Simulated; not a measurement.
# Mg_Al-H in AlN (P6_3mc), charge 0, part 2 of 2

Aim: the structure, spin and electronic states of Mg_Al-H in AlN (P6_3mc) with charge 0. The model is a cell of 96 host atoms with 1 Mg put on a site of the host and 1 H added.

Plane-wave PAW DFT, r2SCAN; relaxation and single points of a defect supercell.

So far. Step 2 (Relaxing the atoms, r2SCAN): Neighbours of the added atoms: H97: N82 1.03, Al30 1.99, Al76 1.99 Å.

**3. Single point**

Level of this step: plane-wave PAW DFT, r2SCAN; single point of a neutral defect supercell on the structure relaxed with r2SCAN.

This run also reports how far each state near the gap is spread.

The input, q0.point/input.yaml:

```yaml
crystal:
  checkpoint: "../q0.relax_smeared.run"
  host: checkpoint
basis:
  ecutwfc: 500
  xc_grid: 2
hamiltonian:
  xc: r2scan
kpoints:
  mp_grid: { grid: [1, 1, 1] }
scf:
  occupations: { method: fermi_dirac, width: 0.01 }
  max_iter: 60
output:
  forces: true
  eigenvalues: true
  charged_corrections:
    epsilon: [4.5, 4.5, 4.73]
    static_epsilon: [8.21, 8.21, 9.77]
    defect_position: [0.5, 0.666667, 0.4395]
  eigenstates: { localisation: true }
  populations: true
  band_densities: [{ bands: [v1, v1] }, { bands: [c1, c1] }]
  write_density: true
  write_potential: true
  volumetric_format: npy
  elf: true
checkpoint:
  read: "../q0.relax_smeared.run"
  write: "../q0.point.run"
  compress: false
  write_wavefunctions: false
  write_every: 100000
```

Command:

```bash
$ dft run input.yaml --threads 4 --pin off --max-ram 7536MiB --backend cpu --events-out ev --progress --plain --runs-dir out
```

Numbers of over 12 decimals in the logs are rounded to 6 here.

The log of the run:

```text
[...]
Warning: the atoms were moved onto the symmetric positions of the space group found under crystal.symmetry.tolerance 1.0e-5 (fractional; [...]
Warning: checkpoint.read: the run can stay near the saved state's solution: 72 site(s) moved relative to the saved geometry (max |Δs| = 4.235e-6 fractional); [...]
crystal.checkpoint: the structure is that of <dir>, a `relax` run, at its step 7: its result, under r2scan at a charge of 0 e; 97 atoms read, 0 with a starting moment; crystal.structure_sha256 for this input is
[...]
Crystal: 97 atoms, lattice volume = 998.726 Å³
Basis set: ecut = 500 eV, 25387 PW (Γ), exchange–correlation on 160×160×150 points (8 copies of the dense FFT grid, shifted against one another)
Bands: 293, of which v1, the nominal top of the filled ones, is band 196 counted from 1 (195 counted from 0)
Symmetry: 2 space group operations
[...]
k-points: 1
[...]
SCF iter   1: F=—  HF=-45966.385896 eV  |F-HF|=—  |Δ(HF+E_count)|=         —  Δρ=1.80e-6  dr2=1.57e-8  dr2_τ=5.90e-7  ethr=6.65e-8  ⟨swp⟩=13.0  Hψ=2728  notcnv=0  defer=1
eigensolver tolerance schedule: the retry pair's looser diagonalisation over-reported the residual by 16621.20 of it (diagonalisation noise at 0.55 of the residual, at the tolerance the schedule requests for it); [...]
[...]
SCF iter   2: F=—  HF=-45966.386151 eV  |F-HF|=—  |Δ(HF+E_count)|=   2.54e-4  Δρ=1.05e-6  dr2=6.98e-9  dr2_τ=4.15e-10  ethr=4.00e-12  ⟨swp⟩=21.0  Hψ=2589  notcnv=0
SCF iter   3: F=-45966.386151 eV  HF=-45966.386151 eV  |F-HF|=1.67e-10  |Δ(HF+E_count)|=   2.93e-9  Δρ=4.37e-7  dr2=1.50e-9  dr2_τ=1.68e-10  ethr=1.78e-12  ⟨swp⟩=5.0  Hψ=1377  notcnv=0
SCF 1 converged in 3 iterations: F = -45966.386151 eV  dr2 = 1.50e-9
[...]
SCF converged after 3 iterations
Free energy (F): -45966.386151 eV
[...]
Internal energy: -45966.386151 eV  (E = F + TS)
E sigma→0 (E₀):  -45966.386151 eV
Fermi energy:    9.432137 eV
[...]
--- Forces (eV/Å), atoms counted from 1 ---
  atom   1  Al    -0.00003005     0.00021428    -0.00014689
  atom   2  Al    -0.00002912    -0.00012085    -0.00001294
  [... 27 atoms left out ...]
  atom  30  Al     0.00077126    -0.00194998     0.00261746
  [... 2 atoms left out ...]
  atom  33  N     -0.00051877     0.00054789     0.00064109
  [... 39 atoms left out ...]
  atom  73  Al     0.00051337     0.00029639    -0.00251209
  [... 2 atoms left out ...]
  atom  76  Al    -0.00130311     0.00164292     0.00261746
  atom  77  Mg     0.00089892     0.00051899    -0.00010540
  [... 1 atom left out ...]
  atom  79  N      0.00021510    -0.00072322     0.00064109
  atom  80  N     -0.00024728    -0.00014277     0.00170644
  [... 1 atom left out ...]
  atom  82  N      0.00423474     0.00244493    -0.00054154
  [... 8 atoms left out ...]
  atom  91  N     -0.00065839    -0.00010317    -0.00068869
  [... 5 atoms left out ...]
  atom  97  H     -0.00554802    -0.00320315    -0.00155272
  max |Σ_I F_I| component: 8.76e-3 eV/Å
--- Band table (eV) ---
[...]
--- Löwdin populations: 97 sites ---
  site symbol       q [e]
     0     Al      1.8443
     1     Al      1.8445
  [... 27 atoms left out ...]
    29     Al      1.8521
  [... 2 atoms left out ...]
    32      N      6.0880
  [... 39 atoms left out ...]
    72     Al      1.8606
  [... 2 atoms left out ...]
    75     Al      1.8521
    76     Mg      8.3514
  [... 1 atom left out ...]
    78      N      6.0880
    79      N      6.0886
  [... 1 atom left out ...]
    81      N      6.0499
  [... 8 atoms left out ...]
    90      N      6.0841
  [... 5 atoms left out ...]
    96      H      0.7082
  spilling = 0.008790 (of n_electrons = 392.000000)
--- Band densities, each state counted as filled ---
  window                                       electrons  max residual (eV)  cut levels
  bands: [v1, v1]                               2.000000             1.6e-9           0
  bands: [c1, c1]                               2.000000             2.2e-5           0
```

Wall time 11 s (4 threads of Intel Xeon Platinum 8488C (Sapphire Rapids), shared host); peak memory 1.6 GiB.

From eigenstates.tsv, first k-point; energies on the run's zero. The participation number counts the atoms that a state is spread over, of 97; bands count from 0.

```
spin  band  energy (eV)  occupation  participation  largest share on  share
both   190        6.447        2.00           37.9               N83   0.06
both   191        6.647        2.00           40.6               N83   0.07
both   192        6.694        2.00           23.9               N92   0.17
both   193        6.747        2.00           44.1               N92   0.07
both   194        6.883        2.00           11.7               N83   0.19
both   195        7.043        2.00           27.6               N92   0.13
both   196       11.822        0.00           95.3               H97   0.01
both   197       12.576        0.00           70.0               H97   0.06
both   198       12.660        0.00           88.7              Al30   0.02
both   199       12.859        0.00           79.5               H97   0.03
both   200       12.934        0.00           88.5              Al38   0.02
```

Under r2SCAN at the zone centre alone, the highest filled state is spread over 28 of 97 atoms, and the lowest empty one, 4.78 eV above it, is spread over 95 of 97 atoms.

Valence electrons by atom (Löwdin), nearest atoms first, with the excess over far atoms of the same element, which can also hold differences between inequivalent host sites (the log counts sites from 0):

```
atom  distance from the centre (Å)  electrons  excess
 N82                          0.26      6.050  -0.034
 H97                          1.29      0.708       -
Mg77                          1.87      8.351       -
Al76                          2.00      1.852   0.006
Al30                          2.01      1.852   0.006
Al73                          2.05      1.861   0.014
 N79                          3.08      6.088   0.004
 N33                          3.08      6.088   0.004
```

Smooth density of the highest filled band in the ac plane at fractional y = 0.667, through the centre, with atoms of Al and N and Mg and H within 0.45 Å of it.

Ten steps, logarithmic in the rise over the least value, from '_' (0.00 Å⁻³) to '@' (0.30 Å⁻³), each cell a mean:
```
**--..________________..::==****::____________________..::++
++--..____________________..==**++::..__________________..--
**==::____________________::==**==::____________________::==
----..____________________..----::....::::::..__________..--
....____......______________....__::==++++==::..__________..
______..::--::..________________..--**%%%%**--..____________
______..--==::____________________::++%%@@++::______________
________--==::__________________....==%%@@##--..____________
______..--==--..______________....--++%%@@##==::____________
______..::::::..________________..::==++**++--..____________
....______..______________________..::::::::..____________..
==--..__________________....::..__________..____________..--
++--..__________________..--==::______::--........______..==
++::______________________..--::________..__....________..==
++--..____________________::==--..______________________::==
--::..____________________..::::..______________________..--
....________________________..________......______________..
______..::::..______________________..::--..________________
______..::--..______________________..--==::________________
________::--..________________________::==::________________
______..::--::______________________..--==--..______________
________......______________________..::::..________________
....____________________..::::::..______..________________..
==--..________________..::--++==::____________________..::==
```
Columns run along a (10.8 Å), rows up along c (10.0 Å). Atoms in or near the plane, at fractional coordinates: Al at (0.00, 0.25), Al at (0.17, 0.50), N at (0.17, 0.19), N at (0.00, 0.44), Al at (0.00, 0.75), Al at (0.17, 0.00), N at (0.17, 0.69), N at (0.00, 0.94), Al at (0.50, 0.23), Mg at (0.67, 0.50), N at (0.67, 0.19), N at (0.48, 0.43), Al at (0.50, 0.75), Al at (0.67, 0.00) and more.

Smooth density of the lowest empty band in the ac plane at fractional y = 0.667, through the centre, with atoms of Al and N and Mg and H within 0.45 Å of it.

Ten steps, logarithmic in the rise over the least value, from '_' (0.02 × 1e-2 Å⁻³) to '@' (3.64 × 1e-2 Å⁻³), each cell a mean:
```
%%##--__..::::--------::__++%%%%**::__::::::----====--__==##
%%##--__------------==--__++%%%%##--..----------====--__==##
**==....--==============::::++**==__::--==============::..++
____..::------==++++++++==--..____..::::----====++++++==::__
..::::..__..::==++++****++++--......______::--++++++++++==::
........==++::::==++++++++==::....__::++==::::==++++++++==::
::..__==##%%**::::==++======--::....++%%##++..--========--::
----__==##%%##--..--==----======--..++%%%%**::::--==--------
==--..::++**++..::--------==++++==::::++**==__::--==------==
------::__..__..--======--====++++==::______..--======------
__::----::..::--======----::::--==++==::__..::--======--::..
==::__::....::--======--__::--..::==--::--::::--======::__--
%%##--__..::::--======::--##%%**::::--::--..::----==--__==##
%%##--..--========++**++==@@@@%%==..------::::--------__==##
**==..::======++++**####==**%%##--::======------====--..::++
____..----====++**######++::--::..--====----======++====::__
..::::::....::==**######**==::..------....::--==++++++++==::
..::....==++--::++******++==::::::....====::..--==++++==--::
::::__==##@@##----++++++==--::....__++%%%%**::::======----::
==--..==##@@%%==..========------::..++%%%%**--..------------
====::..==**++..::--====--========::::****==__::----------==
--====--....__::--======------====--::....__::--======------
..::--==--..::--========--..__..::----::..::==========--::..
==::..::::..::--======--....==++::..::::..::--========::__--
```
Columns run along a (10.8 Å), rows up along c (10.0 Å). Atoms in or near the plane, at fractional coordinates: Al at (0.00, 0.25), Al at (0.17, 0.50), N at (0.17, 0.19), N at (0.00, 0.44), Al at (0.00, 0.75), Al at (0.17, 0.00), N at (0.17, 0.69), N at (0.00, 0.94), Al at (0.50, 0.23), Mg at (0.67, 0.50), N at (0.67, 0.19), N at (0.48, 0.43), Al at (0.50, 0.75), Al at (0.67, 0.00) and more.

ELF in the ac plane at fractional y = 0.667, through the centre, with atoms of Al and N and Mg and H within 0.45 Å of it. It is the smooth field of the valence electrons, not physical close to the nuclei.

Ten even steps from '_' (0.02) to '@' (0.93), each cell a mean:
```
==%%@@**________..____::##%%++--%%@@**________..____::**%%**
..##%%##..____..______::**%%==::##%%**..____..______::**%%==
%%%%##==..____________..++%%%%%%%%##==..____________..++%%%%
%%##==..________________--**%%%%**--........__________--**%%
::::::--======::..________........::==****++--..________..::
____++%%%%%%%%##==________________**%%%%##%%##==____________
__..%%@@**==##%%++..____..______::%%@@++::##%%++..____..____
__--%%%%++::**##==________..____==%%%%++--####==______....__
__::**%%%%%%%%##--______________--**%%%%%%%%##--____________
____::**%%@@%%++..________________::========--..____________
====::....::::..________..------..____::::..__________..--==
%%%%##::______________..==##%%%%++..::--::--________::++##%%
==%%@@++________..__..==####**##%%::..------________::##%%**
::##%%##..____..____==@@@@++__++%%++__..::__________::**%%==
%%%%##==..__________++@@@@%%**%%%%**..______________..++%%%%
%%##==..____________::****##%%@@##--..________________--**%%
::::::--======::..______..--====::::--==++==::..________..::
____++%%%%##%%##==________________++%%%%%%%%##==____________
__..%%@@**==##%%++..____..______..##@@**==##%%++..____..____
__--%%%%++::**##++______..______::%%%%++..**%%++______....__
__::**%%%%%%%%##--______________::**%%%%%%%%##--____________
____::**%%@@%%++..__________......::++%%@@%%++..____________
====::..::::::..________::--++++==::..::::::..________..--==
%%%%##::______________::++##%%%%%%##--______________..++##%%
```
Columns run along a (10.8 Å), rows up along c (10.0 Å). Atoms in or near the plane, at fractional coordinates: Al at (0.00, 0.25), Al at (0.17, 0.50), N at (0.17, 0.19), N at (0.00, 0.44), Al at (0.00, 0.75), Al at (0.17, 0.00), N at (0.17, 0.69), N at (0.00, 0.94), Al at (0.50, 0.23), Mg at (0.67, 0.50), N at (0.67, 0.19), N at (0.48, 0.43), Al at (0.50, 0.75), Al at (0.67, 0.00) and more.

From the caveats of place-levels on the r2SCAN run of this state at the zone centre alone, each cut to its opening words:

- charge 0: its only k-point is the zone centre, where a defect's energies can be off by tenths of an eV or more
- charge 0: its displacements don't fall off away from the defect: farther atoms stand 0.012 Å off the host's places

**4. Summary of results**

```yaml
charge: 0
total_moment: none, the run has no spin polarisation
energy_gained_in_the_first_finished_relaxation_of_this_state_as_set_up: 4.24 eV, from the start as set up
largest_displacement_from_the_places_given_at_the_start: 0.26 Å
atoms_nearest_to_the_centre: N 0.26, H 1.29, Mg 1.87, Al 2.00, Al 2.01, Al 2.05 Å
highest_filled_state_at_the_first_k_point: spread over 28 of 97 atoms
lowest_empty_state_at_the_first_k_point: 4.78 eV above it, spread over 95 of 97 atoms
```

What this shows: At charge 0 the cell relaxes by 4.24 eV from its start (a figure that depends in part on that start) in its first finished relaxation; after the last one (r2SCAN) atoms stand up to 0.26 Å from the places given at the start; at the first k-point the highest filled state is spread over 28 of 97 atoms and the lowest empty one lies 4.78 eV above it. place-levels (r2SCAN) holds charge 0 at 0 μB. The energy fell by 4.237 eV from the randomly displaced start; against the sites as typed, H97 ends farthest off, by 0.26 Å, once the mean shift is taken out. What this leaves open: sampling at the zone centre alone can move energies of charged and open-shell states by tenths of an eV or more in cells of this size; r2SCAN makes the gap too small and tends to spread out bound carriers.

[Logs are printed without paths, hosts, clocks, repeated set-up lines and the standing remarks that a program may print on its own settings, such as how far it seeks lower states.]

[Hosts, paths, dates, database ids (printed as entryN), source tags and the programs' standing remarks are cut or masked in the printed files.]

[A defect's name tells the site on which it was built; relaxed atoms can leave that site.]

[For some hosts the program warned that the k-mesh of the response run may be too coarse for force constants and the static dielectric constant; such warnings are not shown here.]
